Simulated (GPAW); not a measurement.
**Br K ELNES/XANES of CsBr (Pm-3m) from DFT**

Aim: the dependence of the Br K near-edge features of CsBr (Pm-3m) on volume.

Main program and level: GPAW 26.7.0; X-ray absorption from dipole matrix elements to empty bands, plane-wave PAW PBE.

This is a report of a sequence of runs, with most program output left out.

The database entry behind the starting cell differs from later determinations by our own check (0.1 to 0.3 % short, probably kX units), so it need not match the best structure at ambient conditions.

### 1. Starting point

It takes space group Pm-3m (No. 221, cubic). The conventional cell has a = 4.286 Å, b = 4.286 Å, c = 4.286 Å, α = 90.00°, β = 90.00°, γ = 90.00°. Nearest to Cs lie 8 Br at 3.71 Å. Br has 8 Cs at 3.71 Å nearest. Farther neighbours and most contacts between anions are not listed.

Coordinates:

```cif
data_structure
_symmetry_space_group_name_H-M 'Pm-3m'
_symmetry_Int_Tables_number 221
_cell_length_a 4.2860
_cell_length_b 4.2860
_cell_length_c 4.2860
_cell_angle_alpha 90.000
_cell_angle_beta 90.000
_cell_angle_gamma 90.000
_cell_volume 78.73
loop_
_atom_site_label
_atom_site_type_symbol
_atom_site_symmetry_multiplicity
_atom_site_Wyckoff_symbol
_atom_site_fract_x
_atom_site_fract_y
_atom_site_fract_z
_atom_site_occupancy
Cs1 Cs 1 a 0.00000 0.00000 0.00000 1
Br1 Br 1 b 0.50000 0.50000 0.50000 1
```

### 2. Ground state of the crystal

A plain self-consistent run shows whether there is a gap, which decides the set-up of the core-hole run.

Contents of scf.py:

```python
import numpy as np
from ase import Atoms
from ase.parallel import parprint, paropen
from gpaw import GPAW, PW, FermiDirac, Mixer, MixerDif, setup_paths
from gpaw.test import gen
setup_paths.insert(0, '.')
gen('Br', name='nch1s', xcname='PBE', corehole=(1, 0, 0), write_xml=True)
from gpaw.mpi import world
world.barrier()

atoms = Atoms('CsBr',
    cell=[[4.286, 0, 0],
     [0, 4.286, 0],
     [0, 0, 4.286]],
    scaled_positions=[[0, 0, 0],
     [0.5, 0.5, 0.5]],
    pbc=True)
atoms.calc = calc = GPAW(legacy_gpaw=True, mode=PW(430), xc='PBE', setups={1: 'nch1s'},
    kpts={'size': (6, 6, 6), 'gamma': True}, occupations=FermiDirac(0.05),
    charge=0, mixer=Mixer(0.1, 5, 50), maxiter=150,
    convergence={'density': 0.0001}, txt='scf.txt')
energy = atoms.get_potential_energy() + calc.get_reference_energy()
ef = calc.get_fermi_level()
out = dict(energy=energy, fermi=ef, forces=atoms.get_forces().tolist())
parprint(f'all-electron energy {energy:.4f} eV, Fermi level {ef:.4f} eV')
ev = np.array([[calc.get_eigenvalues(k, s) for k in range(len(calc.get_ibz_k_points()))] for s in range(calc.get_number_of_spins())])
out['homo'], out['lumo'], out['counts'] = ev[ev < ef].max(), ev[ev > ef].min(), sorted(set((ev < ef).sum((0, 2)).tolist()))
out['filled'] = (ev[:, 0] < ef).sum(1).tolist()
import json
with paropen('out.json', 'w') as f:
    json.dump(out, f)
```

Launch:

```sh
$ OMP_NUM_THREADS=1 mpirun -n 2 gpaw python scf.py
```

Elapsed: 5.4 s, on 2 MPI ranks of Arm Neoverse V2, shared host; peak memory 0.16 GiB; 11 s of CPU time.

The mesh shows a gap of 4.53 eV, so the hole is first treated in a charged cell, without the excited electron.

### 3. Reference energy of the supercell

The photon energy needs a difference of total energies, so the cell and mesh of the coming hole run are first run without a hole.

scf.py, as its differences from that of step 2:

```diff
@@ -10,11 +10,13 @@
 
-atoms = Atoms('CsBr',
-    cell=[[4.286, 0, 0],
-     [0, 4.286, 0],
-     [0, 0, 4.286]],
+atoms = Atoms('Cs2Br2',
+    cell=[[4.286, 0, 4.286],
+     [0, 4.286, 4.286],
+     [-4.286, 0, 4.286]],
     scaled_positions=[[0, 0, 0],
-     [0.5, 0.5, 0.5]],
+     [0.5, 0, 0.5],
+     [0.25, 0.5, 0.75],
+     [0.75, 0.5, 0.25]],
     pbc=True)
-atoms.calc = calc = GPAW(legacy_gpaw=True, mode=PW(430), xc='PBE', setups={1: 'nch1s'},
-    kpts={'size': (6, 6, 6), 'gamma': True}, occupations=FermiDirac(0.05),
+atoms.calc = calc = GPAW(legacy_gpaw=True, mode=PW(430), xc='PBE', setups={2: 'nch1s'},
+    kpts={'size': (4, 4, 4), 'gamma': True}, occupations=FermiDirac(0.02),
     charge=0, mixer=Mixer(0.1, 5, 50), maxiter=150,
```

Wall time 11 s (2 MPI ranks); peak memory 0.2 GiB; 21 s of CPU time.

Reference energy: -565416.573 eV with the cores included.

### 4. Spectrum with FCH, Br atom 2

The holes are 6.1 Å apart. In GPAW the data set carries the hole's charge, so charge=0 means a charged cell and charge=-1 a neutral one. The excited electron is left out and a uniform background balances the charge. After the field has converged, empty bands are computed with the density fixed and the dipole matrix elements are summed.

The absorber has 8 Cs at 3.71 Å (cubic, site symmetry m-3m).

Contents of xas.py:

```python
import numpy as np
from ase import Atoms
from ase.parallel import parprint, paropen
from gpaw import GPAW, PW, FermiDirac, Mixer, MixerDif, setup_paths
from gpaw.test import gen
setup_paths.insert(0, '.')
gen('Br', name='fch1s', xcname='PBE', corehole=(1, 0, 1), write_xml=True)
from gpaw.mpi import world
world.barrier()

atoms = Atoms('Cs2Br2',
    cell=[[4.286, 0, 4.286],
     [0, 4.286, 4.286],
     [-4.286, 0, 4.286]],
    scaled_positions=[[0, 0, 0],
     [0.5, 0, 0.5],
     [0.25, 0.5, 0.75],
     [0.75, 0.5, 0.25]],
    pbc=True)
atoms.calc = calc = GPAW(legacy_gpaw=True, mode=PW(430), xc='PBE', setups={2: 'fch1s'},
    kpts={'size': (4, 4, 4), 'gamma': True}, occupations=FermiDirac(0.02),
    charge=0, mixer=Mixer(0.1, 5, 50), maxiter=150,
    convergence={'density': 0.0001}, txt='scf.txt')
energy = atoms.get_potential_energy() + calc.get_reference_energy()
ef = calc.get_fermi_level()
out = dict(energy=energy, fermi=ef, forces=atoms.get_forces().tolist())
parprint(f'all-electron energy {energy:.4f} eV, Fermi level {ef:.4f} eV')
ev = np.array([[calc.get_eigenvalues(k, s) for k in range(len(calc.get_ibz_k_points()))] for s in range(calc.get_number_of_spins())])
out['homo'], out['lumo'], out['counts'] = ev[ev < ef].max(), ev[ev > ef].min(), sorted(set((ev < ef).sum((0, 2)).tolist()))
out['filled'] = (ev[:, 0] < ef).sum(1).tolist()

from ase.units import Ha
from gpaw.xas import dipole_matrix_elements
nb = int(calc.get_number_of_electrons() / 2) + 97
top, nb = nb, nb + 8 + nb // 12
nscf = calc.fixed_density(kpts={'size': (5, 5, 5), 'gamma': True}, nbands=nb,
    convergence={'bands': top, 'eigenstates': 1e-5}, maxiter=60, txt='nscf.txt')
cell = atoms.cell.array
ops = [cell.T @ U.T @ np.linalg.inv(cell.T) for U in nscf.wfs.kd.symmetry.op_scc]
filled = [16]  # bands filled in the ground state, by spin
E = np.arange(-6, 34, 0.1)
fwhm = np.interp(E, [4, 25], [2.52, 3.5])
Y, X, zero, highest = 0, 0, 1e9, 1e9
for spin in range(nscf.get_number_of_spins()):
    wfs = nscf.wfs
    A = dipole_matrix_elements(wfs.setups[2])
    eps = np.zeros((wfs.kd.nibzkpts, nb))
    d = np.zeros((3, A.shape[1], wfs.kd.nibzkpts, nb), complex)
    for kpt in wfs.kpt_u:
        if kpt.s == spin and 2 in kpt.P_ani:
            eps[kpt.k] = kpt.eps_n * Ha
            d[:, :, kpt.k] = (kpt.weight * wfs.nspins / 2) ** 0.5 * np.inner(A, kpt.P_ani[2])
    world.sum(eps)
    world.sum(d)
    T = np.einsum('amkn,bmkn->abkn', d, d.conj()).real
    T = sum(np.einsum('ai,ijkn,bj->abkn', R, T, R) for R in ops) / len(ops)
    empty = np.ones_like(eps, bool) & (np.arange(nb) >= filled[spin])
    zero, highest = min(zero, eps[empty].min()), min(highest, eps[:, top - 1].min())
    lines = [(eps, T, empty)] if spin == 0 else lines + [(eps, T, empty)]
for eps, T, empty in lines:
    f = np.einsum('aakn->akn', T).reshape(3, -1)
    x = eps.ravel() - zero
    w = np.interp(x, E, fwhm) / 2.35482
    g = np.exp(-0.5 * ((E[:, None] - x) / w) ** 2) / (w * (2 * np.pi) ** 0.5)
    Y = Y + (f * empty.ravel()) @ g.T
    X = X + (f * ~empty.ravel()) @ g.T
out.update(E=E.round(2).tolist(), xas=Y.tolist(), xes=X.tolist(), zero=zero, valid=highest - zero, nk=len(eps), nb=nb)
for i in range(0, len(E), 10):
    parprint(f'{E[i]:7.2f}', *(f'{v:10.3e}' for v in Y[:, i]))
import json
with paropen('out.json', 'w') as f:
    json.dump(out, f)
```

Launch:

```sh
$ OMP_NUM_THREADS=1 mpirun -n 2 gpaw python xas.py
```

Elapsed: 48 s, on 2 MPI ranks; peak memory 0.27 GiB; 96 s of CPU time.

The Br K spectrum, Br atom 2, full core hole (charged cell) (energy from the lowest empty level; intensity scaled to a mean of 1 over the first 20 eV):

| E (eV) | intensity |
| --- | --- |
| -2.0 | 0.00 |
| -1.5 | 0.01 |
| -1.0 | 0.02 |
| -0.5 | 0.05 |
| 0.0 | 0.12 |
| 0.5 | 0.24 |
| 1.0 | 0.42 |
| 1.5 | 0.66 |
| 2.0 | 0.95 |
| 2.5 | 1.26 |
| 3.0 | 1.53 |
| 3.5 | 1.68 |
| 4.0 | 1.67 |
| 4.5 | 1.49 |
| 5.0 | 1.20 |
| 5.5 | 0.92 |
| 6.0 | 0.72 |
| 6.5 | 0.63 |
| 7.0 | 0.64 |
| 7.5 | 0.70 |
| 8.0 | 0.76 |
| 8.5 | 0.80 |
| 9.0 | 0.82 |
| 9.5 | 0.84 |
| 10.0 | 0.87 |
| 10.5 | 0.91 |
| 11.0 | 0.93 |
| 11.5 | 0.95 |
| 12.0 | 0.96 |
| 12.5 | 0.98 |
| 13.0 | 1.02 |
| 13.5 | 1.07 |
| 14.0 | 1.13 |
| 14.5 | 1.19 |
| 15.0 | 1.23 |
| 15.5 | 1.25 |
| 16.0 | 1.24 |
| 16.5 | 1.21 |
| 17.0 | 1.16 |
| 17.5 | 1.11 |
| 18.0 | 1.07 |
| 18.5 | 1.03 |
| 19.0 | 1.02 |
| 19.5 | 1.01 |
| 20.0 | 1.01 |
| 20.5 | 1.01 |
| 21.0 | 1.03 |
| 21.5 | 1.06 |
| 22.0 | 1.10 |
| 22.5 | 1.13 |
| 23.0 | 1.17 |
| 23.5 | 1.18 |
| 24.0 | 1.19 |
| 24.5 | 1.19 |
| 25.0 | 1.18 |
| 25.5 | 1.18 |
| 26.0 | 1.18 |
| 26.5 | 1.20 |
| 27.0 | 1.23 |
| 27.5 | 1.26 |
| 28.0 | 1.28 |
| 28.5 | 1.28 |
| 29.0 | 1.26 |
| 29.5 | 1.21 |
| 30.0 | 1.14 |
| 30.5 | 1.08 |

Main maxima below 30 eV (height): 3.8 eV (1.70), 15.6 eV (1.25) and 28.2 eV (1.29). A K edge sees empty p states on the absorber.

The energy difference (zero at 13514 eV) isn't read as a photon energy: for so heavy an absorber the terms left out (the hole's spin, the functional's error) amount to tens of eV or more.

### 5. Supercell without a hole, the energy reference

The cell changes for the next run, so it gets a reference energy of its own.

The cell differs from the one that the last finished run ended in (a 6.061 → 5.874 Å, b 6.061 → 5.874 Å, c 6.061 → 5.874 Å).

scf.py, as its differences from that of step 3:

```diff
@@ -11,5 +11,5 @@
 atoms = Atoms('Cs2Br2',
-    cell=[[4.286, 0, 4.286],
-     [0, 4.286, 4.286],
-     [-4.286, 0, 4.286]],
+    cell=[[4.15335734, 0, 4.15335734],
+     [0, 4.15335734, 4.15335734],
+     [-4.15335734, 0, 4.15335734]],
     scaled_positions=[[0, 0, 0],
```

Launch:

```sh
$ OMP_NUM_THREADS=1 mpirun -n 2 gpaw python scf.py
```

Wall time 8.6 s (2 MPI ranks); peak memory 0.2 GiB; 17 s of CPU time.

Reference energy: -565416.390 eV with the cores included.

### 6. Spectrum with FCH, Br atom 2

Shorter bonds are expected to push antibonding states and scattering resonances up, and longer ones down; the cell is scaled to test that.

Changed against the first core-hole run: volume scale from 1 to 0.91.

xas.py, as its differences from that of step 4:

```diff
@@ -11,5 +11,5 @@
 atoms = Atoms('Cs2Br2',
-    cell=[[4.286, 0, 4.286],
-     [0, 4.286, 4.286],
-     [-4.286, 0, 4.286]],
+    cell=[[4.15335734, 0, 4.15335734],
+     [0, 4.15335734, 4.15335734],
+     [-4.15335734, 0, 4.15335734]],
     scaled_positions=[[0, 0, 0],
@@ -33,3 +33,3 @@
 from gpaw.xas import dipole_matrix_elements
-nb = int(calc.get_number_of_electrons() / 2) + 97
+nb = int(calc.get_number_of_electrons() / 2) + 88
 top, nb = nb, nb + 8 + nb // 12
```

Launch:

```sh
$ OMP_NUM_THREADS=1 mpirun -n 2 gpaw python xas.py
```

Elapsed: 42 s, on 2 MPI ranks; peak memory 0.26 GiB.

| E (eV) | first run | this run |
| --- | --- | --- |
| -2.0 | 0.00 | 0.00 |
| -1.0 | 0.02 | 0.03 |
| 0.0 | 0.12 | 0.15 |
| 1.0 | 0.42 | 0.47 |
| 2.0 | 0.95 | 1.01 |
| 3.0 | 1.53 | 1.57 |
| 4.0 | 1.67 | 1.69 |
| 5.0 | 1.20 | 1.25 |
| 6.0 | 0.72 | 0.78 |
| 7.0 | 0.64 | 0.66 |
| 8.0 | 0.76 | 0.77 |
| 9.0 | 0.82 | 0.84 |
| 10.0 | 0.87 | 0.89 |
| 11.0 | 0.93 | 0.95 |
| 12.0 | 0.96 | 0.96 |
| 13.0 | 1.02 | 0.95 |
| 14.0 | 1.13 | 0.99 |
| 15.0 | 1.23 | 1.09 |
| 16.0 | 1.24 | 1.16 |
| 17.0 | 1.16 | 1.17 |
| 18.0 | 1.07 | 1.11 |
| 19.0 | 1.02 | 1.03 |
| 20.0 | 1.01 | 0.99 |
| 21.0 | 1.03 | 0.99 |
| 22.0 | 1.10 | 1.02 |
| 23.0 | 1.17 | 1.08 |
| 24.0 | 1.19 | 1.15 |
| 25.0 | 1.18 | 1.17 |
| 26.0 | 1.18 | 1.14 |
| 27.0 | 1.23 | 1.12 |
| 28.0 | 1.28 | 1.13 |
| 29.0 | 1.26 | 1.21 |
| 30.0 | 1.14 | 1.26 |

Against the first run the r.m.s. difference is 6 %. The highest intensity below 24 eV goes from 3.8 eV (1.70) to 3.6 eV (1.72).

The photon energy of the zero moves by +0.40 eV.

### 7. Reference energy of the supercell

The cell differs from the one that the last finished run ended in (a 5.874 → 6.121 Å, b 5.874 → 6.121 Å, c 5.874 → 6.121 Å).

scf.py, as its differences from that of step 5:

```diff
@@ -11,5 +11,5 @@
 atoms = Atoms('Cs2Br2',
-    cell=[[4.15335734, 0, 4.15335734],
-     [0, 4.15335734, 4.15335734],
-     [-4.15335734, 0, 4.15335734]],
+    cell=[[4.3284384, 0, 4.3284384],
+     [0, 4.3284384, 4.3284384],
+     [-4.3284384, 0, 4.3284384]],
     scaled_positions=[[0, 0, 0],
```

Launch:

```sh
$ OMP_NUM_THREADS=1 mpirun -n 2 gpaw python scf.py
```

Elapsed: 9.1 s, on 2 MPI ranks; peak memory 0.2 GiB.

Reference energy: -565416.598 eV with the cores included.

### 8. Spectrum with FCH, Br atom 2

Changed against the first core-hole run: volume scale from 1 to 1.03.

xas.py, as its differences from that of step 6:

```diff
@@ -11,5 +11,5 @@
 atoms = Atoms('Cs2Br2',
-    cell=[[4.15335734, 0, 4.15335734],
-     [0, 4.15335734, 4.15335734],
-     [-4.15335734, 0, 4.15335734]],
+    cell=[[4.3284384, 0, 4.3284384],
+     [0, 4.3284384, 4.3284384],
+     [-4.3284384, 0, 4.3284384]],
     scaled_positions=[[0, 0, 0],
@@ -33,3 +33,3 @@
 from gpaw.xas import dipole_matrix_elements
-nb = int(calc.get_number_of_electrons() / 2) + 88
+nb = int(calc.get_number_of_electrons() / 2) + 99
 top, nb = nb, nb + 8 + nb // 12
```

Launch:

```sh
$ OMP_NUM_THREADS=1 mpirun -n 2 gpaw python xas.py
```

Elapsed: 51 s, on 2 MPI ranks; peak memory 0.27 GiB.

| E (eV) | first run | this run |
| --- | --- | --- |
| -2.0 | 0.00 | 0.00 |
| -1.0 | 0.02 | 0.02 |
| 0.0 | 0.12 | 0.11 |
| 1.0 | 0.42 | 0.40 |
| 2.0 | 0.95 | 0.93 |
| 3.0 | 1.53 | 1.52 |
| 4.0 | 1.67 | 1.66 |
| 5.0 | 1.20 | 1.18 |
| 6.0 | 0.72 | 0.70 |
| 7.0 | 0.64 | 0.64 |
| 8.0 | 0.76 | 0.76 |
| 9.0 | 0.82 | 0.81 |
| 10.0 | 0.87 | 0.87 |
| 11.0 | 0.93 | 0.93 |
| 12.0 | 0.96 | 0.98 |
| 13.0 | 1.02 | 1.05 |
| 14.0 | 1.13 | 1.18 |
| 15.0 | 1.23 | 1.27 |
| 16.0 | 1.24 | 1.24 |
| 17.0 | 1.16 | 1.14 |
| 18.0 | 1.07 | 1.05 |
| 19.0 | 1.02 | 1.02 |
| 20.0 | 1.01 | 1.01 |
| 21.0 | 1.03 | 1.05 |
| 22.0 | 1.10 | 1.12 |
| 23.0 | 1.17 | 1.19 |
| 24.0 | 1.19 | 1.20 |
| 25.0 | 1.18 | 1.20 |
| 26.0 | 1.18 | 1.22 |
| 27.0 | 1.23 | 1.28 |
| 28.0 | 1.28 | 1.29 |
| 29.0 | 1.26 | 1.20 |
| 30.0 | 1.14 | 1.06 |

Against the first run the r.m.s. difference is 2 %. The highest intensity below 24 eV stays at 3.8 eV.

The photon energy of the zero moves by -0.11 eV.

### 9. Reference energy of the supercell

The cell differs from the one that the last finished run ended in (a 6.121 → 6.238 Å, b 6.121 → 6.238 Å, c 6.121 → 6.238 Å).

scf.py, as its differences from that of step 7:

```diff
@@ -11,5 +11,5 @@
 atoms = Atoms('Cs2Br2',
-    cell=[[4.3284384, 0, 4.3284384],
-     [0, 4.3284384, 4.3284384],
-     [-4.3284384, 0, 4.3284384]],
+    cell=[[4.41090461, 0, 4.41090461],
+     [0, 4.41090461, 4.41090461],
+     [-4.41090461, 0, 4.41090461]],
     scaled_positions=[[0, 0, 0],
```

Launch:

```sh
$ OMP_NUM_THREADS=1 mpirun -n 2 gpaw python scf.py
```

Wall time 8.3 s (2 MPI ranks); peak memory 0.2 GiB; 16 s of CPU time.

Reference energy: -565416.611 eV with the cores included.

### 10. Spectrum with FCH, Br atom 2

Changed against the first core-hole run: volume scale from 1 to 1.09.

xas.py, as its differences from that of step 8:

```diff
@@ -11,5 +11,5 @@
 atoms = Atoms('Cs2Br2',
-    cell=[[4.3284384, 0, 4.3284384],
-     [0, 4.3284384, 4.3284384],
-     [-4.3284384, 0, 4.3284384]],
+    cell=[[4.41090461, 0, 4.41090461],
+     [0, 4.41090461, 4.41090461],
+     [-4.41090461, 0, 4.41090461]],
     scaled_positions=[[0, 0, 0],
@@ -33,5 +33,5 @@
 from gpaw.xas import dipole_matrix_elements
-nb = int(calc.get_number_of_electrons() / 2) + 99
+nb = int(calc.get_number_of_electrons() / 2) + 105
 top, nb = nb, nb + 8 + nb // 12
-nscf = calc.fixed_density(kpts={'size': (5, 5, 5), 'gamma': True}, nbands=nb,
+nscf = calc.fixed_density(kpts={'size': (4, 4, 4), 'gamma': True}, nbands=nb,
     convergence={'bands': top, 'eigenstates': 1e-5}, maxiter=60, txt='nscf.txt')
```

Launch:

```sh
$ OMP_NUM_THREADS=1 mpirun -n 2 gpaw python xas.py
```

The job ended after 46 s (2 MPI ranks; peak memory 0.27 GiB; 92 s of CPU time).

| E (eV) | first run | this run |
| --- | --- | --- |
| -2.0 | 0.00 | 0.00 |
| -1.0 | 0.02 | 0.02 |
| 0.0 | 0.12 | 0.11 |
| 1.0 | 0.42 | 0.39 |
| 2.0 | 0.95 | 0.91 |
| 3.0 | 1.53 | 1.49 |
| 4.0 | 1.67 | 1.62 |
| 5.0 | 1.20 | 1.12 |
| 6.0 | 0.72 | 0.67 |
| 7.0 | 0.64 | 0.64 |
| 8.0 | 0.76 | 0.74 |
| 9.0 | 0.82 | 0.81 |
| 10.0 | 0.87 | 0.87 |
| 11.0 | 0.93 | 0.94 |
| 12.0 | 0.96 | 1.02 |
| 13.0 | 1.02 | 1.14 |
| 14.0 | 1.13 | 1.28 |
| 15.0 | 1.23 | 1.32 |
| 16.0 | 1.24 | 1.21 |
| 17.0 | 1.16 | 1.10 |
| 18.0 | 1.07 | 1.05 |
| 19.0 | 1.02 | 1.02 |
| 20.0 | 1.01 | 1.02 |
| 21.0 | 1.03 | 1.10 |
| 22.0 | 1.10 | 1.19 |
| 23.0 | 1.17 | 1.22 |
| 24.0 | 1.19 | 1.21 |
| 25.0 | 1.18 | 1.25 |
| 26.0 | 1.18 | 1.31 |
| 27.0 | 1.23 | 1.30 |
| 28.0 | 1.28 | 1.18 |
| 29.0 | 1.26 | 1.03 |
| 30.0 | 1.14 | 0.95 |

This run also has another mesh (4×4×4 against 5×5×5), so the 7 % r.m.s. difference can't be laid on the changed setting alone. The highest intensity below 24 eV goes from 3.8 eV (1.70) to 3.6 eV (1.66).

The photon energy of the zero moves by -0.31 eV.

### 11. The volumes side by side

| volume | nearest distance (Å) | shift of the zero (eV) | maximum 1 (eV above own zero) | maximum 2 (eV above own zero) |
| --- | --- | --- | --- | --- |
| 0.91 | 3.597 | +0.40 | 3.6 | 16.6 |
| 1 | 3.712 | +0.00 | 3.8 | 15.6 |
| 1.03 | 3.749 | -0.11 | 3.8 | 15.4 |
| 1.09 | 3.820 | -0.31 | 3.6 | 14.8 |

The curves, each shifted by its zero's change so that they share one photon-energy axis, counted from the zero at V × 1:

| E (eV) | V × 0.91 | V × 1 | V × 1.03 | V × 1.09 |
| --- | --- | --- | --- | --- |
| -2.0 | 0.00 | 0.00 | 0.00 | 0.00 |
| -1.0 | 0.01 | 0.02 | 0.02 | 0.03 |
| 0.0 | 0.08 | 0.12 | 0.13 | 0.17 |
| 1.0 | 0.31 | 0.42 | 0.45 | 0.52 |
| 2.0 | 0.77 | 0.95 | 1.00 | 1.10 |
| 3.0 | 1.37 | 1.53 | 1.56 | 1.60 |
| 4.0 | 1.72 | 1.67 | 1.63 | 1.51 |
| 5.0 | 1.46 | 1.20 | 1.11 | 0.94 |
| 6.0 | 0.94 | 0.72 | 0.68 | 0.62 |
| 7.0 | 0.66 | 0.64 | 0.65 | 0.67 |
| 8.0 | 0.72 | 0.76 | 0.77 | 0.77 |
| 9.0 | 0.82 | 0.82 | 0.82 | 0.83 |
| 10.0 | 0.87 | 0.87 | 0.88 | 0.89 |
| 11.0 | 0.93 | 0.93 | 0.94 | 0.96 |
| 12.0 | 0.96 | 0.96 | 0.98 | 1.06 |
| 13.0 | 0.95 | 1.02 | 1.07 | 1.19 |
| 14.0 | 0.97 | 1.13 | 1.19 | 1.31 |
| 15.0 | 1.05 | 1.23 | 1.27 | 1.30 |
| 16.0 | 1.14 | 1.24 | 1.24 | 1.17 |
| 17.0 | 1.18 | 1.16 | 1.13 | 1.08 |
| 18.0 | 1.14 | 1.07 | 1.05 | 1.04 |
| 19.0 | 1.06 | 1.02 | 1.01 | 1.01 |
| 20.0 | 1.00 | 1.01 | 1.01 | 1.04 |
| 21.0 | 0.99 | 1.03 | 1.06 | 1.13 |
| 22.0 | 1.00 | 1.10 | 1.13 | 1.21 |
| 23.0 | 1.06 | 1.17 | 1.19 | 1.22 |
| 24.0 | 1.13 | 1.19 | 1.20 | 1.22 |
| 25.0 | 1.16 | 1.18 | 1.20 | 1.27 |
| 26.0 | 1.16 | 1.18 | 1.23 | 1.32 |
| 27.0 | 1.12 | 1.23 | 1.28 | 1.27 |
| 28.0 | 1.12 | 1.28 | 1.28 | 1.13 |
| 29.0 | 1.17 | 1.26 | 1.19 | 0.99 |
| 30.0 | 1.25 | 1.14 | 1.05 | 0.94 |

### 12. Results

| Quantity | Value |
| --- | --- |
| absorber and edge | Br K, atom 2 of the ground-state input (counted from 1) |
| surroundings | 8 Cs at 3.71 Å (cubic, site symmetry m-3m) |
| highest intensity below 24 eV | 3.8 eV above the zero, height 1.70 |

**Reading.** From V × 0.91 to V × 1.09 the nearest distance grows by 0.223 Å and the zero moves by -0.71 eV. Above their own zero, the maxima move from 3.6 to 3.6 eV and from 16.6 to 14.8 eV. The one highest in energy moves most, in the direction that the rule ΔE·R² ≈ constant for scattering resonances gives. The meshes differ between volumes, which adds to the changes. The Br K edge of atom 2, with 8 Cs at 3.71 Å (cubic, site symmetry m-3m), has its highest intensity of the first 24 eV at 3.8 eV above the zero, 1.7 times the mean level of the first 20 eV (Gaussian full width 2.52 eV up to 4 eV, rising linearly to 3.5 eV at 25 eV). The script folds with a Gaussian, whereas the core hole's own line is a Lorentzian, so the onset is too steep and the first peak too high. The holes are only 6.1 Å apart, so the shape is probably not converged with cell size; no larger cell was run here. Lifetime broadening is put in by hand, and intensities beyond about 20 eV depend on it and on the partial waves. The structure is a published determination, not relaxed.

[Logs are printed without paths, hosts, clocks, repeated set-up lines and the standing remarks that a program may print on its own settings, such as how far it seeks lower states.]

[Hosts, paths, dates, database ids (printed as entryN), source tags and the programs' standing remarks are cut or masked in the printed files.]

[Lists of maxima count a maximum above −3 eV only where it reaches 4 % of the highest in the window and stands out from its surroundings by 2 % of it (1.5 % where it reaches 55 %); shoulders and weaker maxima are passed over, and of the rest the first, up to two pre-edge ones and the few strongest are named.]
